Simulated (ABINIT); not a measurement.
LiNbO3 (R3c), treated twice.

The structure is trigonal, space group R3c (No. 161). Conventional cell: a = 5.152 Å, b = 5.152 Å, c = 13.869 Å, α = 90.00°, β = 90.00°, γ = 120.00°. Li has 6 O at 2.07 to 2.24 Å nearest. Nearest to Nb lie 6 O at 1.88 to 2.13 Å. Nearest to O lie 2 Nb at 1.88 to 2.13 Å and 2 Li at 2.07 to 2.24 Å. Farther neighbours and most contacts between anions are not listed.

```cif
data_structure
_symmetry_space_group_name_H-M 'P 1'
_symmetry_Int_Tables_number 1
_cell_length_a 5.4971
_cell_length_b 5.4971
_cell_length_c 5.4971
_cell_angle_alpha 55.883
_cell_angle_beta 55.883
_cell_angle_gamma 55.883
_cell_volume 106.25
loop_
_atom_site_label
_atom_site_type_symbol
_atom_site_fract_x
_atom_site_fract_y
_atom_site_fract_z
_atom_site_occupancy
Li1 Li 0.28150 0.28150 0.28150 1
Li2 Li 0.78150 0.78150 0.78150 1
Nb3 Nb 0.00006 0.00006 0.00006 1
Nb4 Nb 0.50006 0.50006 0.50006 1
O5 O 0.11231 0.35836 0.71959 1
O6 O 0.71959 0.11231 0.35836 1
O7 O 0.35836 0.71959 0.11231 1
O8 O 0.21959 0.85836 0.61231 1
O9 O 0.85836 0.61231 0.21959 1
O10 O 0.61231 0.21959 0.85836 1
```

The cell and positions come from the Crystallography Open Database and are kept as given unless a step says otherwise.

The first (ABINIT, G0W0 on LDA, norm-conserving files, 2×2×2 mesh, 200 bands, screening to 106.1 eV, Godby-Needs plasmon pole) moved the gap on the mesh from 3.56 eV to 5.22 eV.

What gap does the second give (ABINIT, G0W0 on LDA, norm-conserving files, 2×2×2 mesh, 200 bands, screening to 106.1 eV, contour deformation)?

5.18 eV, that is −0.04 eV from the first. These two treatments agree here; that need not hold for other pole counts or grids.

The 2×2×2 mesh is coarse for this cell, which bears on the long-range parts of exchange and screening.

The many-body steps are scalar-relativistic: spin-orbit coupling is not in them.

Wall times in the study that this comes from, which may hold more runs than are used here (ABINIT, LDA, LiNbO3, 10 atoms, cutoff 37 Ha), all on 4 MPI ranks of Arm Neoverse V1, shared host:

| run | k-mesh | bands | screening cutoff | frequencies | wall time |
| --- | --- | --- | --- | --- | --- |
| SCF | 4×4×4 | – | – | – | 1.7 min |
| states at fixed density | 2×2×2 | 220 | – | – | 97 s |
| screening | 2×2×2 | 200 | 3.9 Ha | plasmon pole | 86 s |
| G0W0 self-energy | 2×2×2 | 200 | 3.9 Ha | plasmon pole | 2 min |
| screening | 2×2×2 | 200 | 3.9 Ha | – | 95 s |
| G0W0 self-energy | 2×2×2 | 200 | 3.9 Ha | contour deformation | 89 s |

Each time is that of one step. Some steps read the files of earlier runs, which need not all be listed here.

[Paths, hosts, dates, memory and timing lines, banners, echoed tables and standing remarks are left out of the program output.]

[Logs are printed without paths, hosts, clocks, repeated set-up lines and the standing remarks that a program may print on its own settings, such as how far it seeks lower states.]

[Runs of the session that timed out or met a known fault of the program may be left out.]

[Hosts, paths, dates, database ids (printed as entryN), source tags and the programs' standing remarks are cut or masked in the printed files.]

[G0W0 gaps are taken among the corrected bands and points alone; a level outside them can change the order at an edge.]

[Where the unnamed code stands beside ABINIT at settings called matched, ABINIT's density can come from a denser mesh and the files from another edition; pairs whose starting gaps differed by over 0.03 eV were left out, so agreement reads better than it is.]
